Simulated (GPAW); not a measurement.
# CsI (Pm-3m): G0W0 with GPAW, start to end, part 2 of 2

Aim: the G0W0 gap of CsI (Pm-3m) on LDA, step by step.

GPAW 26.7.0; LDA and many-body steps on it, plane waves. Known limits of the many-body steps: not at the basis limit; no spin-orbit coupling.

So far. Step 3 (Bands along the symmetry lines): The gap is 3.533 eV, as in the run before at this level. Step 4 (Empty states on the mesh, 4×4×4 mesh, 510 bands): On this mesh the gap is 3.533 eV.

## 5. Screening and self-energy, 4×4×4 mesh, 500 bands, screening to 175 eV

G0W0 replaces the xc potential by the self-energy, built once from these orbitals. Only a window of levels is corrected, while the sums run over the empty bands that the input names.

This step: G0W0 on LDA, plane waves, PAW.

run.py

```python
import json
import numpy as np
from gpaw.mpi import world
from gpaw.response.g0w0 import G0W0

gw = G0W0('full.gpw',
    filename='gw',
    kpts=[0, 7],
    bands=(6, 10),
    ecut=175,
    nbands=500,
    integrate_gamma='WS',
    ppa=True)
gw.calculate()
res = {mode: {k: v for k, v in r.items() if k != 'sigma_eskwn'}
       for mode, r in gw.all_results.items()}

if world.rank == 0:
    with open('result.json', 'w') as f:
        json.dump(res, f, default=lambda x: x.tolist())
```

Launch:

```bash
$ mpirun -n 4 gpaw python run.py
```

Numbers of over 12 decimals in the logs are rounded to 6 here.

Output:

```text
Using integrator: PointIntegrator
FrequencyGridDescriptor(from 0.000+0.000j to 0.000+27.211j eV, 2 points)
Nonperiodic BCs:  [False False False]
Using integrator: PointIntegrator
FrequencyGridDescriptor(from 0.000+0.000j to 0.000+27.211j eV, 2 points)
Nonperiodic BCs:  [False False False]
  ___  _ _ _
 |   || | | |
 | | || | | |
 |__ ||_____|
 |___|

BZ k-points: Symmetries present (total): 48

  [... matrices ...]
64 k-points: 4 x 4 x 4 Monkhorst-Pack grid + [1/8,1/8,1/8]
10 k-points in the irreducible part of the Brillouin zone
       k-points in crystal coordinates                weights
   0:     0.00000000    0.00000000    0.00000000          1/64
   1:     0.25000000    0.00000000    0.00000000          6/64
   2:     0.25000000    0.25000000    0.00000000         12/64
   3:     0.25000000    0.25000000    0.25000000          8/64
   4:     0.50000000    0.00000000    0.00000000          3/64
   5:     0.50000000    0.25000000    0.00000000         12/64
   6:     0.50000000    0.25000000    0.25000000         12/64
   7:     0.50000000    0.50000000    0.00000000          3/64
   8:     0.50000000    0.50000000    0.25000000          6/64
   9:     0.50000000    0.50000000    0.50000000          1/64

Distributing spins, k-points and bands (1 x 2 x 4) over 4 processes
Number of blocks: 1

Quasi particle states:
k-points (IBZ indices): [0, 7]
Band range: (6, 10)
  [... matrices ...]
Computational parameters:
Plane wave cut-off: 175 eV
Number of bands: 500
Coulomb cutoff: None
Broadening: 0.1 eV

fxc modes: GW
Kernel: RPA
Using Godby-Needs plasmon-pole approximation:
  Fitting energy: i*E0, E0 = 1.000 Hartree
Summing all q:

Calculating screened Coulomb potential
No Coulomb truncation
FrequencyGridDescriptor(from 0.000+0.000j to 0.000+27.211j eV, 2 points)
Removing empty qpoint cache files...

Calculating chi0 body with:
    Ground state adapter containing:
    Number of spins: 1
    Number of kpoints: 64
    Number of irreducible kpoints: 10
    Number of completely occupied states: 8
    Number of partially occupied states: 8
    Occupied states memory: 1.6875 M / cpu

    Linear response parametrization:
    q_c: [0.0, 0.0, 0.0]
    Number of frequency points: 2
    Planewave cutoff: 175.0
    Number of bands: 500
    Number of planewaves: 485
    Broadening (eta): 1e-06
    comm.size: 4
    kncomm.size: 4
    blockcomm.size: 1

    Memory estimate of potentially large arrays:
        chi0_wGG: 7.178497 M / cpu
Integrating chi0 body.

Symmetries of q_c:
    Direct symmetries (Uq -> q): 48
    Indirect symmetries (TUq -> q): 0
In total 48 allowed symmetries.

  [... matrices ...]
10 groups of equivalent kpoints. 84.375% reduction.

Integral kind: response function
Integrating chi0 head and wings.

Symmetries of q_c:
    Direct symmetries (Uq -> q): 48
    Indirect symmetries (TUq -> q): 0
In total 48 allowed symmetries.

  [... matrices ...]
10 groups of equivalent kpoints. 84.375% reduction.

Integral kind: response function wings

Calculating chi0 body with:
    Ground state adapter containing:
    Number of spins: 1
    Number of kpoints: 64
    Number of irreducible kpoints: 10
    Number of completely occupied states: 8
    Number of partially occupied states: 8
    Occupied states memory: 1.6875 M / cpu

    Linear response parametrization:
[... the further q-points ...]

Results:
f:      Occupation numbers
eps:     KS-eigenvalues [eV]
vxc:     KS vxc [eV]
exx:     Exact exchange [eV]
sigma:   Self-energies [eV]
dsigma:  Self-energy derivatives
Z:       Renormalization factors
qp:      QP-energies [eV]

k-point 0 (0): (0.000, 0.000, 0.000)                GW
band       f     eps     vxc     exx   sigma  dsigma       Z      qp
                                                                   GW
   6   1.000   2.219 -14.524 -17.282   1.232  -0.237   0.809   0.985
   7   1.000   2.219 -14.524 -17.282   1.232  -0.237   0.809   0.985
   8   0.000   5.842  -9.478  -5.165  -3.239  -0.175   0.851   6.756
   9   0.000   6.292  -7.973  -3.794  -3.248  -0.181   0.847   7.081

k-point 1 (7): (0.500, 0.500, 0.000)                GW
band       f     eps     vxc     exx   sigma  dsigma       Z      qp
                                                                   GW
   6   1.000   1.434 -13.751 -16.819   1.423  -0.266   0.790   0.134
   7   1.000   2.310 -14.517 -17.257   1.221  -0.236   0.809   1.080
   8   0.000   6.310  -8.276  -4.037  -3.273  -0.179   0.848   7.129
   9   0.000   7.043  -9.121  -4.747  -3.298  -0.180   0.847   7.954
```

The job ended after 7.6 min (4 MPI ranks of Intel Xeon 6975P-C (Granite Rapids), shared host; peak memory 1.8 GiB; 30 min of CPU time).

Numbers from this step:

- G0W0 gap on the points computed: 5.676 eV
- least direct G0W0 gap on the computed points: 5.771 eV
- Z at the valence top: 0.8089
- Z at the conduction bottom: 0.8509
- starting gap on the mesh: 3.533 eV
- k of the valence top: 0.5, 0.5, 0
- k of the conduction bottom: 0, 0, 0

The gap on the mesh goes from 3.53 eV to 5.68 eV, a correction of +2.14 eV.

Limits: finite bands, cutoff and mesh; no spin-orbit coupling. v1 is the top filled band, c1 the lowest empty one. The levels before and after the correction (eV, zero at the valence-band top of each column):

```
           conduction bottom  valence top
Kohn-Sham               3.53         0.00
     G0W0               5.68         0.00
```

```
                    level  energy (eV)
Kohn-Sham         Γ v2-v1       -0.090
Kohn-Sham            Γ c1        3.533
Kohn-Sham            Γ c2        3.983
Kohn-Sham  (0.5 0.5 0) v2       -0.875
Kohn-Sham  (0.5 0.5 0) v1        0.000
Kohn-Sham  (0.5 0.5 0) c1        4.001
Kohn-Sham  (0.5 0.5 0) c2        4.733
     G0W0         Γ v2-v1       -0.096
     G0W0            Γ c1        5.676
     G0W0            Γ c2        6.000
     G0W0  (0.5 0.5 0) v2       -0.946
     G0W0  (0.5 0.5 0) v1        0.000
     G0W0  (0.5 0.5 0) c1        6.049
     G0W0  (0.5 0.5 0) c2        6.874
```

## 6. Where the time went

Times are wall times on 4 MPI ranks of Intel Xeon 6975P-C (Granite Rapids), shared host, good to a factor of about two.

```
                          step     time  share  memory (GiB)
                  ground state    4.3 s    1 %          0.65
bands along the symmetry lines    5.5 s    1 %          0.72
      empty states on the mesh     16 s    3 %           2.1
     screening and self-energy  7.6 min   95 %           1.8
```

## 7. What came out

* LDA gap: 3.53 eV, indirect
* G0W0 gap on the mesh: 5.68 eV
* GW settings: 4×4×4 mesh, 500 bands, screening to 175 eV, Godby-Needs plasmon pole
* known limits: not at the basis limit; no spin-orbit coupling

G0W0 moves the gap on the mesh from 3.53 eV to 5.68 eV (+2.14 eV), with Z of 0.81 and 0.85 at the edges. Only 2 of the mesh's irreducible points were corrected, so a valley elsewhere could overtake. The dearest step here is «screening and self-energy». Bands and cutoff are finite, so the gap is not at the basis limit. The miss can reach some tenths of an eV and take either sign; the mesh is an error of its own. These stock PAW sets were not made for GW; the filled d or f shell of I lies in the frozen core, which bears on start and correction. In the G0W0 run levels were corrected at 2 k points alone, so a gap called «on the mesh» is the least over those, and an edge elsewhere would be missed. The many-body steps are scalar-relativistic: spin-orbit coupling is not in them.

[Paths, hosts, dates, memory and timing lines, banners, echoed tables and standing remarks are left out of the program output.]

[Logs are printed without paths, hosts, clocks, repeated set-up lines and the standing remarks that a program may print on its own settings, such as how far it seeks lower states.]

[Runs of the session that timed out or met a known fault of the program may be left out.]

[Hosts, paths, dates, database ids (printed as entryN), source tags and the programs' standing remarks are cut or masked in the printed files.]
